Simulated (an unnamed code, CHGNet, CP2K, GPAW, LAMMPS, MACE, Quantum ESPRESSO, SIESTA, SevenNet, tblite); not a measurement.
## Free surface of ionic liquid triethylsulfonium Cl- with Li salt at 450 K (71 atoms) in tblite

Aim: run free surface of ionic liquid triethylsulfonium Cl- with Li salt at 450 K (71 atoms) in tblite and see how near its forces come to a plane-wave reference.

Program: tblite 0.8.0. Level of theory: the method is named at each step. Results are calculated unless marked as measured.

## Step 1: Starting point

The cell holds 71 atoms: 18 C, 3 S, 45 H, 4 Cl and 1 Li. Its edges and angles: a = 8.913 Å, b = 8.913 Å, c = 21.571 Å, α = 90.0°, β = 90.0°, γ = 90.0°. 3 triethylsulfonium, 4 Cl-, 1 Li+ placed at random, at 1.11 g/cm³, as a film with 12 Å of vacuum; overlaps pushed apart, then 10 ps at 490 K with Joung-Cheatham ions (J. Phys. Chem. B 112, 9020 (2008)); MMFF94 bonds, angles, torsions, charges and radii (Halgren, J. Comput. Chem. 17, 490 (1996)) in harmonic and 12-6 forms; charges of ions scaled by 0.8. Snapshot after 30 ps at 450 K and fixed volume. Vacuum lies along c.

The yardstick, on the same geometry:

* method: Kohn-Sham DFT, PBE, SSSP efficiency 1.3.0 pseudopotentials, plane waves (Quantum ESPRESSO 7.5); sssp-pbe-1.3.0-efficiency, cutoffs 45/360 Ry, Γ point
* r.m.s. force component: 1.027 eV/Å
* longest force: 4.29 eV/Å
* gap (highest filled to lowest empty level): 0.8247 eV
* time: 3.8 min on 2 MPI ranks of Arm Neoverse V2, shared host
* CPU time: 7.7 min

## Step 2: GFN1-xTB

Method: GFN1-xTB tight binding, diagonalisation.

The input, run.py:

```python
import numpy as np
from ase.io import read
from tblite.ase import TBLite

atoms = read("structure.xyz")
atoms.calc = TBLite(method="GFN1-xTB", electronic_temperature=580, accuracy=1.0, max_iterations=250, mixer_damping=0.4, verbosity=1)
energy = atoms.get_potential_energy()
forces = atoms.get_forces()
print(f"energy {energy:.6f} eV")
print("forces (eV/A)")
for i, (a, f) in enumerate(zip(atoms, forces)):
    print(f"{i:4d} {a.symbol:2s} {f[0]:10.5f} {f[1]:10.5f} {f[2]:10.5f}")
print("charges (e)")
print(np.array2string(atoms.get_charges(), precision=4, suppress_small=True, max_line_width=110, threshold=100000))
```

The input, structure.xyz:

```xyz
71
Lattice="8.91343 0.00000 0.00000 0.00000 8.91343 0.00000 0.00000 0.00000 21.57117" Properties=species:S:1:pos:R:3 pbc="T T T"
C 8.74434 6.80184 1.87669
C 0.53882 7.44049 3.07907
S 1.66628 6.20250 3.81292
C 3.02834 6.08966 2.63729
C 3.80015 7.30384 2.16273
C 2.49995 7.29832 4.93635
C 2.26027 6.95916 6.34732
H 0.37499 6.51420 0.96811
H 8.06318 7.47204 1.41615
H 8.11247 6.06488 2.28050
H 1.19378 8.26631 2.73177
H 8.77064 7.93866 3.69493
H 3.68267 5.35118 2.97596
H 2.60914 5.67580 1.71383
H 3.81317 7.44485 1.09668
H 3.44665 8.30063 2.59242
H 4.86379 7.07602 2.39418
H 2.22301 8.33103 4.76507
H 3.50039 7.23182 4.81620
H 2.68303 7.72429 6.98733
H 1.20233 6.75371 6.54556
H 2.77921 6.13101 6.61803
C 0.98066 2.59167 4.74005
C 8.57802 2.58195 5.38179
S 8.48755 1.76851 6.98518
C 6.83821 2.24012 7.43213
C 5.92155 1.28041 6.61070
C 0.47981 3.11061 7.78482
C 0.42223 2.73696 9.23872
H 1.39798 1.52304 4.67339
H 1.77921 2.99607 5.40487
H 1.02094 3.01532 3.70808
H 7.78766 2.13414 4.73315
H 8.46535 3.63347 5.47606
H 6.71573 2.00258 8.47014
H 6.58328 3.28727 7.31910
H 5.75540 1.75808 5.66114
H 6.26222 0.32276 6.43295
H 4.92841 1.25350 6.98453
H 0.04207 4.04991 7.46298
H 1.52518 3.06257 7.55120
H 8.34582 2.39067 9.50555
H 1.19725 2.01845 9.40201
H 0.79374 3.40796 10.00083
C 6.76164 5.73446 19.81981
C 7.38406 4.40716 20.13712
S 8.76894 4.16988 18.83206
C 0.39353 2.48872 19.37911
C 8.45492 1.45743 18.51669
C 1.07639 4.98947 19.80298
C 2.36598 5.04607 19.11939
H 6.26489 6.11426 20.74478
H 5.91237 5.55512 19.09351
H 7.49263 6.40359 19.29498
H 7.89257 4.57455 21.05346
H 6.59451 3.57491 20.20140
[... 11 atom lines left out ...]
Cl 6.82813 6.53417 8.68585
Cl 5.99321 4.05320 2.77621
Cl 2.54184 2.37177 0.90966
Li 5.02192 2.17488 1.58850
```

Run with:

```
$ OMP_NUM_THREADS=1 python run.py > output.txt
```

The program printed:

```text
------------------------------------------------------------
  cycle        total energy    energy error   density error
------------------------------------------------------------
      1     -90.60661164477  -9.1522155E+01   5.1627602E-01
      2     -90.71415139315  -1.0753975E-01   3.0700299E-01
      3     -90.64123489334   7.2916500E-02   7.8022598E-02
      4     -90.72925715996  -8.8022267E-02   6.6215983E-03
      5     -90.72972101856  -4.6385860E-04   2.5408880E-03
      6     -90.72979578719  -7.4768630E-05   1.0993250E-03
      7     -90.72980892796  -1.3140769E-05   2.0516805E-04
      8     -90.72980909087  -1.6291135E-07   5.4829449E-05
      9     -90.72980909956  -8.6877918E-09   1.9905620E-05
------------------------------------------------------------
energy -2468.883859 eV
forces (eV/A)
   0 C     0.21536    0.68543   -0.21086
   1 C     1.81018    0.07944   -3.05533
   2 S    -0.39527    0.22720   -0.12621
   3 C    -1.28300    0.52098   -2.39459
   4 C     0.80741    1.32828    1.17391
   5 C    -1.93673    1.15336    0.61689
   6 C    -2.00183    1.30111    0.98761
   7 H     0.66906   -0.46869    0.94380
   8 H    -0.89884    1.40906   -0.01658
   9 H    -0.59211   -1.61068    0.15938
  10 H    -0.10603   -0.31213   -0.05387
  11 H    -1.04908   -0.08015    1.49538
  12 H     1.10784   -1.23612    1.00540
  13 H    -0.39260   -0.34867    0.14466
  14 H    -0.45482   -0.16641   -0.52073
  15 H     0.67408   -1.30369   -0.30418
  16 H    -0.52824    0.67564    0.21795
  17 H    -0.28711    0.26169   -0.29980
  18 H     3.41254   -0.27182   -0.87917
  19 H    -0.38082    0.51202    0.12139
  20 H     0.11626    0.42735    0.20166
  21 H     1.55759   -2.90704    0.63571
  22 C     3.63691   -2.83065   -0.62531
  23 C    -1.44034   -0.23793   -1.37525
[...]
63 H    -0.63078   -0.51155   -0.59519
  64 H    -0.77322   -1.16617    0.39246
  65 H    -0.00393    0.71754    0.25872
  66 Cl    0.03920    0.20851    0.23278
  67 Cl    0.13423   -0.09160   -0.31497
  68 Cl   -0.13537   -0.25735   -0.14460
  69 Cl    0.11441    0.23932    0.03980
  70 Li   -0.11787    0.02731   -0.27912
charges (e)
[-0.1038  0.0358  0.1271  0.0284 -0.0854  0.0258 -0.1022  0.0362  0.0834  0.0706  0.0657  0.0773  0.0995
  0.0699  0.0741  0.048   0.0719  0.0497  0.0808  0.0686  0.0546  0.0639 -0.0792  0.0258  0.1414  0.0388
 -0.0973  0.036  -0.0994  0.0269  0.0326  0.0899  0.0852  0.0755  0.0872  0.0926  0.0526  0.0769  0.0612
  0.0817  0.0606  0.0588  0.054   0.0812 -0.0814  0.0409  0.1181  0.0299 -0.0893  0.0353 -0.0821  0.0926
  0.0372  0.0423  0.0783  0.0973  0.0946  0.0838  0.0411  0.0614  0.0614  0.0842  0.0631  0.0681  0.0449
  0.0444 -0.7567 -0.9891 -0.7606 -0.7897  0.4071]
```

Banners, paths, timers and routine set-up lines are dropped from the logs unmarked, and long logs keep their key lines alone; longer cuts are marked.

Against the reference:

```yaml
r_m_s_force_component: 0.9834 eV/Å
r_m_s_difference_of_force_components: 207.4 meV/Å
longest_difference_of_force_vectors: 793.9 meV/Å
force_difference_over_r_m_s_force: 20.2 %
slope_of_forces_against_the_reference_s: 0.9384
correlation_of_force_components: 0.9796
```

Length of the force difference by element (eV/Å):

| element | atoms | mean | most |
| --- | --- | --- | --- |
| C | 18 | 0.42 | 0.67 |
| Cl | 4 | 0.086 | 0.21 |
| H | 45 | 0.29 | 0.45 |
| Li | 1 | 0.082 | 0.082 |
| S | 3 | 0.76 | 0.79 |

Local excerpt of 14 atoms (numbers count through the whole input) about Li71, the only Li atom; x, y, z are measured from there.

| atom | x | y | z | distance (Å) | bonds | Mulliken charge (e) | Fx | Fy | Fz (eV/Å) |
| --- | --- | --- | --- | --- | --- | --- | --- | --- | --- |
| Li71 | 0.00 | 0.00 | 0.00 | 0.00 | 3 | 0.41 | -0.12 | 0.03 | -0.28 |
| Cl67 | 0.87 | -1.83 | -1.25 | 2.38 | 1 | -0.76 | 0.04 | 0.21 | 0.23 |
| Cl69 | 0.97 | 1.88 | 1.19 | 2.43 | 1 | -0.76 | -0.14 | -0.26 | -0.14 |
| Cl70 | -2.48 | 0.20 | -0.68 | 2.58 | 1 | -0.79 | 0.11 | 0.24 | 0.04 |
| H16 | -1.58 | -2.79 | 1.00 | 3.36 | 1 | 0.05 | 0.67 | -1.30 | -0.30 |
| H56 | 1.57 | 1.40 | -2.96 | 3.63 | 1 | 0.10 | 1.46 | 0.94 | -0.27 |
| H13 | -1.34 | 3.18 | 1.39 | 3.72 | 1 | 0.10 | 1.11 | -1.24 | 1.01 |
| H15 | -1.21 | -3.64 | -0.49 | 3.87 | 1 | 0.07 | -0.45 | -0.17 | -0.52 |
| C5 | -1.22 | -3.78 | 0.57 | 4.02 | 4 | -0.09 | 0.81 | 1.33 | 1.17 |
| H17 | -0.16 | -4.01 | 0.81 | 4.10 | 1 | 0.07 | -0.53 | 0.68 | 0.22 |
| H37 | 0.73 | -0.42 | 4.07 | 4.16 | 1 | 0.05 | 0.22 | 0.16 | -0.85 |
| H33 | 2.77 | -0.04 | 3.14 | 4.19 | 1 | 0.09 | 0.54 | 0.41 | 0.31 |
| H14 | -2.41 | 3.50 | 0.13 | 4.25 | 1 | 0.07 | -0.39 | -0.35 | 0.14 |
| H55 | 2.87 | 2.40 | -2.11 | 4.29 | 1 | 0.08 | 0.54 | -0.63 | 0.98 |

Atoms are counted from 1 here, from 0 in the log.

Forces lie 20 % from the reference's.

## Step 3: Relaxation (GFN1-xTB)

Method: GFN1-xTB tight binding, diagonalisation.

The input, run.py:

```python
import numpy as np
from ase.io import read
from ase.optimize import LBFGS
from tblite.ase import TBLite

atoms = read("structure.xyz")
atoms.calc = TBLite(method="GFN1-xTB", electronic_temperature=580, accuracy=1.0, max_iterations=250, mixer_damping=0.4, verbosity=0)
opt = LBFGS(atoms, trajectory="path.traj")
done = opt.run(fmax=0.05, steps=150)
print("converged" if done else "step limit reached")
```

structure.xyz is that of step 2.

Run with:

```
$ OMP_NUM_THREADS=2 python run.py > output.txt
```

The program printed:

```text
Step          Energy          fmax
LBFGS:    0    -2468.883859        4.650882
LBFGS:    1    -2470.593123        1.817028
LBFGS:    2    -2471.311173        1.342040
[...]
LBFGS:  149    -2475.438446        0.139780
LBFGS:  150    -2475.444023        0.154961
step limit reached
```

The walk was cut short by its limit; what follows describes the steps that were made.

The steps of the relaxation (22 of 151):

| step | energy less that of the first step (eV) | largest force (eV/Å) |
| --- | --- | --- |
| 0 | 0.0000 | 4.6509 |
| 7 | -3.6769 | 0.4820 |
| 14 | -4.1076 | 0.3767 |
| 21 | -4.5116 | 0.4552 |
| 29 | -4.8701 | 0.2525 |
| 36 | -5.0343 | 0.4941 |
| 43 | -5.2166 | 0.1720 |
| 50 | -5.3158 | 0.2428 |
| 57 | -5.4911 | 0.3139 |
| 64 | -5.5884 | 0.1783 |
| 71 | -5.6584 | 0.1961 |
| 79 | -5.8025 | 0.4119 |
| 86 | -5.9396 | 0.2314 |
| 93 | -6.0502 | 0.2442 |
| 100 | -6.1444 | 0.1817 |
| 107 | -6.2327 | 0.2095 |
| 114 | -6.3046 | 0.1511 |
| 121 | -6.3708 | 0.1531 |
| 129 | -6.4255 | 0.1220 |
| 136 | -6.4720 | 0.1419 |
| 143 | -6.5151 | 0.1144 |
| 150 | -6.5602 | 0.1550 |

The atoms that moved most (Å):

| atom | dx | dy | dz | length |
| --- | --- | --- | --- | --- |
| Cl68 | 1.481 | -0.376 | -2.747 | 3.144 |
| H36 | 0.007 | 0.880 | -1.930 | 2.121 |
| H58 | -0.386 | -0.255 | 2.059 | 2.111 |
| H54 | -0.347 | -0.287 | 2.057 | 2.105 |
| H61 | 0.508 | -0.514 | 1.931 | 2.062 |
| H35 | -0.052 | 1.453 | -1.454 | 2.056 |
| H59 | 0.647 | -0.633 | 1.821 | 2.034 |
| H39 | -0.360 | 1.527 | -1.155 | 1.948 |

## Step 4: Local order at the end (GFN1-xTB)

Normalised to the volume that the atoms fill. g(r), total and by pair (bins of 0.2 Å):

| r (Å) | total | H-H | H-C | H-Cl | H-S | H-Li | C-C |
| --- | --- | --- | --- | --- | --- | --- | --- |
| 1.00 | 6.65 | 0.00 | 20.65 | 0.00 | 0.00 | 0.00 | 0.00 |
| 1.20 | 0.00 | 0.00 | 0.00 | 0.00 | 0.00 | 0.00 | 0.00 |
| 1.40 | 0.00 | 0.00 | 0.00 | 0.00 | 0.00 | 0.00 | 0.00 |
| 1.60 | 0.66 | 0.00 | 0.00 | 0.00 | 0.00 | 0.00 | 10.25 |
| 1.80 | 2.41 | 4.84 | 0.00 | 0.00 | 0.00 | 0.00 | 0.00 |
| 2.00 | 0.05 | 0.00 | 0.00 | 0.00 | 0.00 | 2.58 | 0.00 |
| 2.20 | 2.05 | 0.60 | 5.10 | 0.94 | 0.00 | 0.00 | 0.00 |
| 2.40 | 1.44 | 1.96 | 0.00 | 1.66 | 9.96 | 0.00 | 0.00 |
| 2.60 | 1.02 | 1.87 | 0.22 | 2.83 | 0.00 | 0.00 | 0.00 |
| 2.80 | 1.00 | 0.38 | 0.93 | 1.55 | 0.38 | 1.16 | 2.65 |
| 3.00 | 1.47 | 1.23 | 1.47 | 1.58 | 6.51 | 1.04 | 0.31 |
| 3.20 | 0.63 | 0.76 | 0.51 | 0.70 | 0.00 | 0.92 | 0.50 |
| 3.40 | 0.93 | 0.69 | 0.73 | 1.05 | 0.56 | 2.47 | 1.36 |
| 3.60 | 0.73 | 0.75 | 0.49 | 1.66 | 0.24 | 0.77 | 0.20 |
| 3.80 | 0.91 | 0.97 | 1.04 | 0.65 | 2.04 | 0.00 | 0.00 |
| 4.00 | 0.79 | 0.82 | 0.59 | 0.60 | 0.38 | 2.41 | 1.16 |
| 4.20 | 1.22 | 0.84 | 1.44 | 2.00 | 0.53 | 1.12 | 2.13 |
| 4.40 | 1.18 | 1.25 | 1.23 | 1.35 | 0.49 | 2.94 | 0.54 |
| 4.60 | 1.09 | 1.06 | 1.16 | 1.46 | 0.75 | 0.89 | 0.87 |
| 4.80 | 1.07 | 1.30 | 0.97 | 0.61 | 1.10 | 1.65 | 0.92 |
| 5.00 | 1.12 | 1.05 | 1.21 | 1.15 | 0.25 | 1.54 | 1.80 |
| 5.20 | 1.03 | 1.16 | 0.98 | 1.05 | 0.46 | 1.41 | 1.18 |
| 5.40 | 1.00 | 0.87 | 1.11 | 1.72 | 0.65 | 0.65 | 0.83 |
| 5.60 | 0.84 | 0.79 | 0.90 | 0.98 | 0.61 | 0.30 | 0.68 |
| 5.80 | 0.91 | 0.89 | 0.82 | 0.93 | 0.65 | 1.70 | 1.09 |
| 6.00 | 0.87 | 0.73 | 0.93 | 1.07 | 1.33 | 1.58 | 0.74 |
| 6.20 | 0.98 | 0.91 | 0.84 | 0.93 | 1.40 | 2.47 | 0.97 |
| 6.40 | 0.82 | 0.78 | 0.74 | 0.87 | 1.09 | 1.16 | 0.84 |

Bonds by pair of elements; cutoffs follow the first minimum of g(r), held within bounds set by covalent radii, and pairs that aren't listed don't count as bonded:

| pair A-B | cutoff (Å) | bonds | mean length (Å) | spread (Å) | shortest (Å) | B about A | A about B |
| --- | --- | --- | --- | --- | --- | --- | --- |
| H-C | 1.34 | 45 | 1.09 | 0.002 | 1.09 | 1 | 2.5 |
| C-C | 1.85 | 9 | 1.51 | 0.002 | 1.51 | 1 | 1 |
| C-S | 2.21 | 9 | 1.83 | 0.004 | 1.82 | 0.5 | 3 |
| Cl-Li | 2.69 | 3 | 2.24 | 0.041 | 2.21 | 0.75 | 3 |

How many atoms have how many bonded neighbours:

| element | mean | 0 | 1 | 3 | 4 |
| --- | --- | --- | --- | --- | --- |
| C | 4 | 0 | 0 | 0 | 18 |
| Cl | 0.75 | 1 | 3 | 0 | 0 |
| H | 1 | 0 | 45 | 0 | 0 |
| Li | 3 | 0 | 0 | 1 | 0 |
| S | 3 | 0 | 0 | 3 | 0 |

## Step 5: What came out

| Quantity | Value |
| --- | --- |
| force difference from the reference | tblite GFN1-xTB, 20 % |
| energy change in the relaxation (GFN1-xTB) | -92.4 meV/atom |
| r.m.s. displacement (GFN1-xTB) | 1.376 Å |

In words: Tight binding differs by 20 % (tblite GFN1-xTB); it is another model, with fitted parameters of its own, and the xTB methods hold dispersion. The relaxation (GFN1-xTB): from the first step to the last the energy fell by 6.560 eV, and the largest move was 3.14 Å (Cl68). It was not finished. Periodic xTB results under one method name differ between programs and library versions. The network of contacts between molecules at the start is that of the classical potential that made the cell, and needn't be the one that DFT or experiment would give. The reference's PBE has no dispersion term, which matters for the binding between molecules or layers. The electronic-structure runs sample only Γ, in a cell whose shortest periodic width is 9 Å.

[Also dropped from logs without a mark: logging warnings of Python, and SIESTA's first energy breakdown and zero terms.]

[Logs are printed without paths, hosts, clocks, repeated set-up lines and the standing remarks that a program may print on its own settings, such as how far it seeks lower states.]

[Hosts, paths, dates, database ids (printed as entryN), source tags and the programs' standing remarks are cut or masked in the printed files.]

[The MMFF94 radii named for the starting cell were scaled by 0.96; in molecules described by MMFF94, hydrogen bound to N, O or S took a small fixed 12-6 site in their place.]
